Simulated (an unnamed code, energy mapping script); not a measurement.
# Spin model of FeH2O2 monolayer from collinear orders, part 2 of 3

Wanted: the magnetic order of FeH2O2 monolayer, its couplings and an estimate of its ordering temperature, by PBE+U (5.4 eV).

PBE with U = 5.4 eV on Fe d, ortho-atomic projectors, SCF threshold 1e-09 eV, broyden mixing with step 0.1, cutoff 350 eV; plane waves, U on orthogonalised atomic orbitals unless named otherwise, collinear spin, no spin–orbit coupling.

So far. Step 3 (Parallel start in cell A (10 atoms)): The run ends ferromagnetic. Step 4 (Run 2 (compensated +−; cell A, 10 atoms)): The run ends antiferromagnetic, 1.02 meV a magnetic atom below the parallel order of its cell.

## 5. Parallel start in cell B (15 atoms)

A new cell needs its own zero of energy.

Contents of input.yaml:

```yaml
crystal:
  lattice:
    - [3.243343328, 2.89e-07, 0.0]
    - [-4.865015742, 8.426452713, 0.0]
    - [0.0, 0.0, 18.975529]
  atoms:
    - { symbol: Fe, position: [0.0, 0.0, 0.5], spin: 4.0 }
    - { symbol: Fe, position: [0.0, 0.333333333, 0.5], spin: 4.0 }
    - { symbol: Fe, position: [0.0, 0.666666667, 0.5], spin: 4.0 }
    - { symbol: O, position: [0.666666667, 0.111111111, 0.446178] }
    - { symbol: O, position: [0.666666667, 0.444444444, 0.446178] }
    - { symbol: O, position: [0.666666667, 0.777777778, 0.446178] }
    - { symbol: O, position: [0.333333333, 0.222222222, 0.553822] }
    - { symbol: O, position: [0.333333333, 0.555555556, 0.553822] }
    - { symbol: O, position: [0.333333333, 0.888888889, 0.553822] }
    - { symbol: H, position: [0.333333333, 0.222222222, 0.604754] }
    - { symbol: H, position: [0.333333333, 0.555555556, 0.604754] }
    - { symbol: H, position: [0.333333333, 0.888888889, 0.604754] }
    - { symbol: H, position: [0.666666667, 0.111111111, 0.395246] }
    - { symbol: H, position: [0.666666667, 0.444444444, 0.395246] }
    - { symbol: H, position: [0.666666667, 0.777777778, 0.395246] }
magnetization:
  spin_polarized: true
kpoints:
  mp_grid: { grid: [9, 3, 1] }
hamiltonian:
  xc: pbe
  hubbard:
    sites:
      - { species: Fe, l: d, u_eff: 5.4 }
      - { site: 0, l: d, u_eff: 5.4, starting_ns: [{ spin: up, occupation_matrix: fe1_major }, { spin: down, occupation_matrix: fe1_minor }] }
      - { site: 1, l: d, u_eff: 5.4, starting_ns: [{ spin: up, occupation_matrix: fe1_major }, { spin: down, occupation_matrix: fe1_minor }] }
      - { site: 2, l: d, u_eff: 5.4, starting_ns: [{ spin: up, occupation_matrix: fe1_major }, { spin: down, occupation_matrix: fe1_minor }] }
    projectors: ortho-atomic
    occupation_matrices:
      fe1_major:
        matrix:
          - [0.997, 0.0, 0.0, 0.0, 0.0]
          - [0.0, 0.998, 0.0, 0.0, -0.002]
          - [0.0, 0.0, 0.998, -0.002, 0.0]
          - [0.0, 0.0, -0.002, 0.997, 0.0]
          - [0.0, -0.002, 0.0, 0.0, 0.997]
      fe1_minor:
        matrix:
          - [0.989, 0.0, 0.0, 0.0, 0.0]
          - [0.0, 0.071, 0.0, 0.0, 0.042]
          - [0.0, 0.0, 0.071, 0.042, 0.0]
          - [0.0, 0.0, 0.042, 0.063, 0.0]
          - [0.0, 0.042, 0.0, 0.0, 0.063]
scf:
  occupations: { method: fermi_dirac, width: 0.05 }
  convergence: { dr2_threshold: 1.0e-09 }
  mixing: { algorithm: broyden, beta: 0.1 }
output:
  eigenvalues: true
basis:
  ecutwfc: 350.0
```

On the command line:

```
> dft run input.yaml --threads 4 --pin off --max-ram 8192MiB --backend cpu --events-out ev --progress --plain --runs-dir out
```

Numbers of over 12 decimals in the logs are rounded to 6 here.

What it wrote:

```text
[...]
Crystal: 15 atoms, lattice volume = 518.599 Å³
Basis set: ecut = 350 eV, 7629 PW (Γ)
Bands: 66, of which v1, the nominal top of the filled ones, is band 45 counted from 1 (44 counted from 0)
Symmetry: 12 space group operations
[...]
k-points: 10 of 27
[...]
Starting moments: Σ|m| = 12 μB on 3 of 15 sites
[...]
k-point 1 ↑: bands = [... 41 lower, -3.2791, -2.9703, -2.9624, -2.8094, -2.7827, -2.0782, -1.3770, -1.1263, ... 17 higher]
  k-point 2 ↑: bands = [... 41 lower, -3.4781, -3.3230, -2.9703, -2.7827, -2.4952, -2.1354, -1.3770, -1.3544, ... 17 higher]
  k-point 9 ↓: bands = [... 41 lower, 3.4479, 3.5409, 3.7636, 3.7636, 4.0359, 4.1691, 4.6337, 4.6337, ... 17 higher]
Occupation matrices written to <dir>
[key lines of the parts left out:]
SCF converged after 24 iterations
Magnetization: 12.0000 μB (51.0000 up, 39.0000 down)
Free energy (F): -16935.974237 eV
Fermi energy:    -0.013927 eV
```

Run time: 21 s. Hardware: 4 threads of Arm Neoverse V1, shared host; peak memory 1.2 GiB; 79 s of CPU time.

The run ends ferromagnetic. For each magnetic atom its energy differs from the parallel run of the first cell by -0.92 meV, an error that one common reference would have brought in.

## 6. Order 4: uncompensated ++−, cell B of 15 atoms

This order reverses 2.67 of the 6 neighbours at 3.24 Å, 4 of the 6 neighbours at 5.62 Å and 2.67 of the 6 neighbours at 6.49 Å, counted for an average magnetic atom.

input.yaml, as its differences from that of step 5:

```diff
@@ -8,3 +8,3 @@
     - { symbol: Fe, position: [0.0, 0.333333333, 0.5], spin: 4.0 }
-    - { symbol: Fe, position: [0.0, 0.666666667, 0.5], spin: 4.0 }
+    - { symbol: Fe, position: [0.0, 0.666666667, 0.5], spin: -4.0 }
     - { symbol: O, position: [0.666666667, 0.111111111, 0.446178] }
@@ -32,3 +32,3 @@
       - { site: 1, l: d, u_eff: 5.4, starting_ns: [{ spin: up, occupation_matrix: fe1_major }, { spin: down, occupation_matrix: fe1_minor }] }
-      - { site: 2, l: d, u_eff: 5.4, starting_ns: [{ spin: up, occupation_matrix: fe1_major }, { spin: down, occupation_matrix: fe1_minor }] }
+      - { site: 2, l: d, u_eff: 5.4, starting_ns: [{ spin: up, occupation_matrix: fe1_minor }, { spin: down, occupation_matrix: fe1_major }] }
     projectors: ortho-atomic
```

What it wrote:

```text
[...]
Crystal: 15 atoms, lattice volume = 518.599 Å³
Basis set: ecut = 350 eV, 7629 PW (Γ)
Bands: 66, of which v1, the nominal top of the filled ones, is band 45 counted from 1 (44 counted from 0)
Symmetry: 4 space group operations
[...]
k-points: 10 of 27
[...]
Starting moments: Σ|m| = 12 μB on 3 of 15 sites
[...]
k-point 1 ↑: bands = [... 41 lower, -2.7301, -2.4277, -1.6731, -1.6114, -1.1106, -1.0829, 1.2581, 1.6710, ... 17 higher]
  k-point 2 ↑: bands = [... 41 lower, -2.7631, -2.2867, -1.6880, -1.5085, -1.3229, -1.2957, 1.2576, 1.6747, ... 17 higher]
  k-point 9 ↓: bands = [... 41 lower, -1.6704, -1.5262, 3.3517, 3.4733, 3.6012, 3.6872, 3.9939, 4.1160, ... 17 higher]
Occupation matrices written to <dir>
[key lines of the parts left out:]
SCF converged after 51 iterations
Magnetization: 4.0000 μB (47.0000 up, 43.0000 down)
Free energy (F): -16935.978174 eV
Fermi energy:    -0.034615 eV
```

Run time: 1.7 min. Hardware: 4 threads; peak memory 1.7 GiB; 6.5 min of CPU time.

The run ends ferrimagnetic, 1.31 meV a magnetic atom below the parallel order of its cell.

## 7. Parallel start in cell C (15 atoms)

The parallel order again, as the reference for this cell.

This run holds the same structure in another cell (a 3.243 → 5.618 Å, γ 120.0 → 30.0°).

Contents of input.yaml:

```yaml
crystal:
  lattice:
    - [-5.0e-07, 5.617635431, 0.0]
    - [-4.865015742, 8.426452713, 0.0]
    - [0.0, 0.0, 18.975529]
  atoms:
    - { symbol: Fe, position: [0.0, 0.0, 0.5], spin: 4.0 }
    - { symbol: Fe, position: [0.0, 0.333333333, 0.5], spin: 4.0 }
    - { symbol: Fe, position: [0.0, 0.666666667, 0.5], spin: 4.0 }
    - { symbol: O, position: [0.666666667, 0.666666666, 0.446178] }
    - { symbol: O, position: [0.666666667, 0.0, 0.446178] }
    - { symbol: O, position: [0.666666667, 0.333333333, 0.446178] }
    - { symbol: O, position: [0.333333333, 0.0, 0.553822] }
    - { symbol: O, position: [0.333333333, 0.333333334, 0.553822] }
    - { symbol: O, position: [0.333333333, 0.666666667, 0.553822] }
    - { symbol: H, position: [0.333333333, 0.0, 0.604754] }
    - { symbol: H, position: [0.333333333, 0.333333334, 0.604754] }
    - { symbol: H, position: [0.333333333, 0.666666667, 0.604754] }
    - { symbol: H, position: [0.666666667, 0.666666666, 0.395246] }
    - { symbol: H, position: [0.666666667, 0.0, 0.395246] }
    - { symbol: H, position: [0.666666667, 0.333333333, 0.395246] }
magnetization:
  spin_polarized: true
kpoints:
  mp_grid: { grid: [9, 9, 1] }
hamiltonian:
  xc: pbe
  hubbard:
    sites:
      - { species: Fe, l: d, u_eff: 5.4 }
      - { site: 0, l: d, u_eff: 5.4, starting_ns: [{ spin: up, occupation_matrix: fe1_major }, { spin: down, occupation_matrix: fe1_minor }] }
      - { site: 1, l: d, u_eff: 5.4, starting_ns: [{ spin: up, occupation_matrix: fe1_major }, { spin: down, occupation_matrix: fe1_minor }] }
      - { site: 2, l: d, u_eff: 5.4, starting_ns: [{ spin: up, occupation_matrix: fe1_major }, { spin: down, occupation_matrix: fe1_minor }] }
    projectors: ortho-atomic
    occupation_matrices:
      fe1_major:
        matrix:
          - [0.997, 0.0, 0.0, 0.0, 0.0]
          - [0.0, 0.998, 0.0, 0.0, -0.002]
          - [0.0, 0.0, 0.998, -0.002, 0.0]
          - [0.0, 0.0, -0.002, 0.997, 0.0]
          - [0.0, -0.002, 0.0, 0.0, 0.997]
      fe1_minor:
        matrix:
          - [0.989, 0.0, 0.0, 0.0, 0.0]
          - [0.0, 0.071, 0.0, 0.0, 0.042]
          - [0.0, 0.0, 0.071, 0.042, 0.0]
          - [0.0, 0.0, 0.042, 0.063, 0.0]
          - [0.0, 0.042, 0.0, 0.0, 0.063]
scf:
  occupations: { method: fermi_dirac, width: 0.05 }
  convergence: { dr2_threshold: 1.0e-09 }
  mixing: { algorithm: broyden, beta: 0.1 }
output:
  eigenvalues: true
basis:
  ecutwfc: 350.0
```

What it wrote:

```text
[...]
Crystal: 15 atoms, lattice volume = 518.599 Å³
Basis set: ecut = 350 eV, 7755 PW (Γ)
Bands: 66, of which v1, the nominal top of the filled ones, is band 45 counted from 1 (44 counted from 0)
Symmetry: 36 space group operations
[...]
k-points: 12 of 81
[...]
Starting moments: Σ|m| = 12 μB on 3 of 15 sites
[...]
k-point 1 ↑: bands = [... 41 lower, -3.8313, -3.6185, -2.8376, -2.7599, -2.2124, -2.1238, -1.9645, -1.8764, ... 17 higher]
  k-point 2 ↑: bands = [... 41 lower, -3.8144, -3.7390, -3.0240, -2.8001, -2.3885, -2.0826, -1.8579, -1.5637, ... 17 higher]
  k-point 11 ↓: bands = [... 41 lower, 3.0223, 3.2063, 3.2063, 3.2063, 3.7801, 3.7801, 3.7801, 3.8600, ... 17 higher]
Occupation matrices written to <dir>
[key lines of the parts left out:]
SCF converged after 24 iterations
Magnetization: 12.0000 μB (51.0000 up, 39.0000 down)
Free energy (F): -16935.972656 eV
Fermi energy:    -0.003849 eV
```

Run time: 26 s. Hardware: 4 threads; peak memory 1.3 GiB; 100 s of CPU time.

The run ends ferromagnetic. For each magnetic atom its energy differs from the parallel run of the first cell by -0.39 meV, an error that one common reference would have brought in.

## 8. Uncompensated ++− start in cell C (15 atoms)

This order reverses 4 of the 6 neighbours at 3.24 Å, 0 of the 6 neighbours at 5.62 Å and 4 of the 6 neighbours at 6.49 Å, counted for an average magnetic atom.

input.yaml, as its differences from that of step 7:

```diff
@@ -8,3 +8,3 @@
     - { symbol: Fe, position: [0.0, 0.333333333, 0.5], spin: 4.0 }
-    - { symbol: Fe, position: [0.0, 0.666666667, 0.5], spin: 4.0 }
+    - { symbol: Fe, position: [0.0, 0.666666667, 0.5], spin: -4.0 }
     - { symbol: O, position: [0.666666667, 0.666666666, 0.446178] }
@@ -32,3 +32,3 @@
       - { site: 1, l: d, u_eff: 5.4, starting_ns: [{ spin: up, occupation_matrix: fe1_major }, { spin: down, occupation_matrix: fe1_minor }] }
-      - { site: 2, l: d, u_eff: 5.4, starting_ns: [{ spin: up, occupation_matrix: fe1_major }, { spin: down, occupation_matrix: fe1_minor }] }
+      - { site: 2, l: d, u_eff: 5.4, starting_ns: [{ spin: up, occupation_matrix: fe1_minor }, { spin: down, occupation_matrix: fe1_major }] }
     projectors: ortho-atomic
```

What it wrote:

```text
[...]
Crystal: 15 atoms, lattice volume = 518.599 Å³
Basis set: ecut = 350 eV, 7755 PW (Γ)
Bands: 66, of which v1, the nominal top of the filled ones, is band 45 counted from 1 (44 counted from 0)
Symmetry: 12 space group operations
[...]
k-points: 12 of 81
[...]
Starting moments: Σ|m| = 12 μB on 3 of 15 sites
[...]
k-point 1 ↑: bands = [... 41 lower, -2.7233, -2.0741, -1.9688, -1.7205, -1.4911, -1.4346, 1.0449, 1.5279, ... 17 higher]
  k-point 2 ↑: bands = [... 41 lower, -2.8064, -2.1511, -1.8503, -1.6634, -1.5442, -1.4320, 1.3570, 1.7414, ... 17 higher]
  k-point 11 ↓: bands = [... 41 lower, -1.4886, -1.4886, 3.0113, 3.1661, 3.1661, 3.1723, 3.2136, 3.2136, ... 17 higher]
Occupation matrices written to <dir>
[key lines of the parts left out:]
SCF converged after 27 iterations
Magnetization: 4.0000 μB (47.0000 up, 43.0000 down)
Free energy (F): -16935.978186 eV
Fermi energy:    -0.036128 eV
```

It took 30 s on 4 threads; peak memory 1.3 GiB; 2 min of CPU time.

The run ends ferrimagnetic, 1.84 meV a magnetic atom below the parallel order of its cell.

## 9. Run 7 (parallel; cell D, 20 atoms)

The parallel order again, as the reference for this cell.

Contents of input.yaml:

```yaml
crystal:
  lattice:
    - [3.243343328, 2.89e-07, 0.0]
    - [-6.486687656, 11.235270284, 0.0]
    - [0.0, 0.0, 18.975529]
  atoms:
    - { symbol: Fe, position: [0.0, 0.0, 0.5], spin: 4.0 }
    - { symbol: Fe, position: [0.0, 0.25, 0.5], spin: 4.0 }
    - { symbol: Fe, position: [0.0, 0.5, 0.5], spin: 4.0 }
    - { symbol: Fe, position: [0.0, 0.75, 0.5], spin: 4.0 }
    - { symbol: O, position: [0.666666667, 0.083333333, 0.446178] }
    - { symbol: O, position: [0.666666667, 0.333333333, 0.446178] }
    - { symbol: O, position: [0.666666667, 0.583333333, 0.446178] }
    - { symbol: O, position: [0.666666667, 0.833333333, 0.446178] }
    - { symbol: O, position: [0.333333333, 0.166666667, 0.553822] }
    - { symbol: O, position: [0.333333333, 0.416666667, 0.553822] }
    - { symbol: O, position: [0.333333333, 0.666666667, 0.553822] }
    - { symbol: O, position: [0.333333333, 0.916666667, 0.553822] }
    - { symbol: H, position: [0.333333333, 0.166666667, 0.604754] }
    - { symbol: H, position: [0.333333333, 0.416666667, 0.604754] }
    - { symbol: H, position: [0.333333333, 0.666666667, 0.604754] }
    - { symbol: H, position: [0.333333333, 0.916666667, 0.604754] }
    - { symbol: H, position: [0.666666667, 0.083333333, 0.395246] }
    - { symbol: H, position: [0.666666667, 0.333333333, 0.395246] }
    - { symbol: H, position: [0.666666667, 0.583333333, 0.395246] }
    - { symbol: H, position: [0.666666667, 0.833333333, 0.395246] }
magnetization:
  spin_polarized: true
kpoints:
  mp_grid: { grid: [10, 5, 1] }
hamiltonian:
  xc: pbe
  hubbard:
    sites:
      - { species: Fe, l: d, u_eff: 5.4 }
      - { site: 0, l: d, u_eff: 5.4, starting_ns: [{ spin: up, occupation_matrix: fe1_major }, { spin: down, occupation_matrix: fe1_minor }] }
      - { site: 1, l: d, u_eff: 5.4, starting_ns: [{ spin: up, occupation_matrix: fe1_major }, { spin: down, occupation_matrix: fe1_minor }] }
      - { site: 2, l: d, u_eff: 5.4, starting_ns: [{ spin: up, occupation_matrix: fe1_major }, { spin: down, occupation_matrix: fe1_minor }] }
      - { site: 3, l: d, u_eff: 5.4, starting_ns: [{ spin: up, occupation_matrix: fe1_major }, { spin: down, occupation_matrix: fe1_minor }] }
    projectors: ortho-atomic
    occupation_matrices:
      fe1_major:
        matrix:
          - [0.997, 0.0, 0.0, 0.0, 0.0]
          - [0.0, 0.998, 0.0, 0.0, -0.002]
          - [0.0, 0.0, 0.998, -0.002, 0.0]
          - [0.0, 0.0, -0.002, 0.997, 0.0]
          - [0.0, -0.002, 0.0, 0.0, 0.997]
      fe1_minor:
        matrix:
          - [0.989, 0.0, 0.0, 0.0, 0.0]
          - [0.0, 0.071, 0.0, 0.0, 0.042]
          - [0.0, 0.0, 0.071, 0.042, 0.0]
          - [0.0, 0.0, 0.042, 0.063, 0.0]
          - [0.0, 0.042, 0.0, 0.0, 0.063]
scf:
  occupations: { method: fermi_dirac, width: 0.05 }
  convergence: { dr2_threshold: 1.0e-09 }
  mixing: { algorithm: broyden, beta: 0.1 }
output:
  eigenvalues: true
basis:
  ecutwfc: 350.0
```

What it wrote:

```text
[...]
Crystal: 20 atoms, lattice volume = 691.465 Å³
Basis set: ecut = 350 eV, 10167 PW (Γ)
Bands: 88, of which v1, the nominal top of the filled ones, is band 60 counted from 1 (59 counted from 0)
Symmetry: 16 space group operations
[...]
k-points: 18 of 50
[...]
Starting moments: Σ|m| = 16 μB on 4 of 20 sites
[...]
k-point 1 ↑: bands = [... 56 lower, -3.2186, -2.9075, -2.8116, -2.8060, -2.7563, -2.5090, -1.9330, -1.1231, ... 24 higher]
  k-point 2 ↑: bands = [... 56 lower, -3.0861, -2.9361, -2.8219, -2.7756, -2.7748, -2.6844, -1.6069, -1.3175, ... 24 higher]
  k-point 17 ↓: bands = [... 56 lower, 3.6955, 3.6955, 3.7715, 3.7715, 4.5138, 4.5138, 4.5177, 4.5177, ... 24 higher]
Occupation matrices written to <dir>
[key lines of the parts left out:]
SCF converged after 33 iterations
Magnetization: 16.0000 μB (68.0000 up, 52.0000 down)
Free energy (F): -22581.296957 eV
Fermi energy:    -0.006152 eV
```

It took 98 s on 4 threads; peak memory 2.2 GiB; 6.2 min of CPU time.

The run ends ferromagnetic. For each magnetic atom its energy differs from the parallel run of the first cell by -0.41 meV, an error that one common reference would have brought in.

[end of part 2 of 3]

[Logs and program files are shortened in this print: banners, set-up blocks, solver, clock and traceback lines can be left out without a mark of their own.]

[Logs are printed without paths, hosts, clocks, repeated set-up lines and the standing remarks that a program may print on its own settings, such as how far it seeks lower states.]

[Hosts, paths, dates, database ids (printed as entryN), source tags and the programs' standing remarks are cut or masked in the printed files.]

[Where a cell is said to come from a database of computed structures, the database is the Materials Project.]
